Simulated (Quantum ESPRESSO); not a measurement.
Consider Be2B (Fm-3m).

```xyz
3
Lattice="0.0000 2.3350 2.3350 2.3350 0.0000 2.3350 2.3350 2.3350 0.0000" Properties=species:S:1:pos:R:3 pbc="T T T"
B     0.0000    0.0000    0.0000
Be    3.5025    3.5025    3.5025
Be    1.1675    1.1675    1.1675
```

Absorber: atom 1, with 8 Be at 2.02 Å (cubic, site symmetry m-3m). Method: Quantum ESPRESSO XSpectra, LDA, excited-electron core hole (neutral cell), 18-atom cell with 5.7 Å between holes, 6×6×6 k points, dipole transitions, Lorentzian half width 0.3 eV up to 4 eV, rising linearly to 2.5 eV at 25 eV.

Question: What does the B K edge look like?

Main maxima up to 24 eV above the zero (height): 0.3 eV (0.74), 6.2 eV (1.15) and 10.0 eV (1.79). A K edge sees empty p states on the absorber. The total-energy difference is 189.07 eV. One term is added: -5.56 eV, since the hole is spin-paired here and a spin-polarised one costs that much less in the free atom (computed apart). The photon energy is then 183.51 eV. The functional leaves an error in such absolute values: in the free atom LDA prices this hole 2.2 eV below PBE (computed apart), and PBE is itself good to a few eV.

The B K spectrum (energy from the energy zero of the input (xe0, at the border of filled and empty states); intensity scaled to a mean of 1 over the first 20 eV; the points at xe0, where the cut of filled states can leave a spike, are interpolated):

| E (eV) | intensity |
| --- | --- |
| -2.0 | 0.04 |
| -1.0 | 0.08 |
| 0.0 | 0.55 |
| 1.0 | 0.56 |
| 2.0 | 0.34 |
| 3.0 | 0.12 |
| 4.0 | 0.20 |
| 5.0 | 0.74 |
| 6.0 | 1.14 |
| 7.0 | 1.07 |
| 8.0 | 1.34 |
| 9.0 | 1.62 |
| 10.0 | 1.79 |
| 11.0 | 1.71 |
| 12.0 | 1.69 |
| 13.0 | 1.56 |
| 14.0 | 1.35 |
| 15.0 | 1.12 |
| 16.0 | 0.90 |
| 17.0 | 0.77 |
| 18.0 | 0.67 |
| 19.0 | 0.63 |
| 20.0 | 0.57 |
| 21.0 | 0.52 |
| 22.0 | 0.53 |
| 23.0 | 0.56 |
| 24.0 | 0.58 |
| 25.0 | 0.58 |
| 26.0 | 0.55 |
| 27.0 | 0.52 |
| 28.0 | 0.49 |
| 29.0 | 0.48 |
| 30.0 | 0.50 |
| 31.0 | 0.53 |
| 32.0 | 0.56 |

The holes are only 5.7 Å apart, so the shape is probably not converged with cell size; no larger cell was run here. Lifetime broadening is put in by hand, and intensities beyond about 20 eV depend on it and on the partial waves; weight that the partial waves miss at high energy is lost. The structure is a published determination, not relaxed.

Run times and hardware (LDA, Be2B, cutoff 57 Ry), on shared hosts:

| program | run | atoms | k-mesh | core hole | hardware | wall time |
| --- | --- | --- | --- | --- | --- | --- |
| Quantum ESPRESSO's pw.x | SCF | 3 | 10×10×10 | – | 4 MPI ranks of Intel Xeon Platinum 8488C (Sapphire Rapids) | 3.2 s |
| Quantum ESPRESSO's pw.x | SCF | 18 | 5×5×5 | XCH | 4 MPI ranks of Intel Xeon Platinum 8488C (Sapphire Rapids) | 69 s |
| Quantum ESPRESSO's xspectra.x | a stored spectrum broadened anew | 18 | 6×6×6 | XCH | 1 thread of Intel Xeon Platinum 8488C (Sapphire Rapids) | 6.5 s |

Each time is that of one step. Some steps read the files of earlier runs, which need not all be listed here.

[Banner, clock and machine lines of the logs are left out without a mark of their own.]

[Logs are printed without paths, hosts, clocks, repeated set-up lines and the standing remarks that a program may print on its own settings, such as how far it seeks lower states.]

[Hosts, paths, dates, database ids (printed as entryN), source tags and the programs' standing remarks are cut or masked in the printed files.]

[Lists of maxima count a maximum above −3 eV only where it reaches 4 % of the highest in the window and stands out from its surroundings by 2 % of it (1.5 % where it reaches 55 %); shoulders and weaker maxima are passed over, and of the rest the first, up to two pre-edge ones and the few strongest are named.]

[This study's Quantum ESPRESSO runs used version 7.5.]
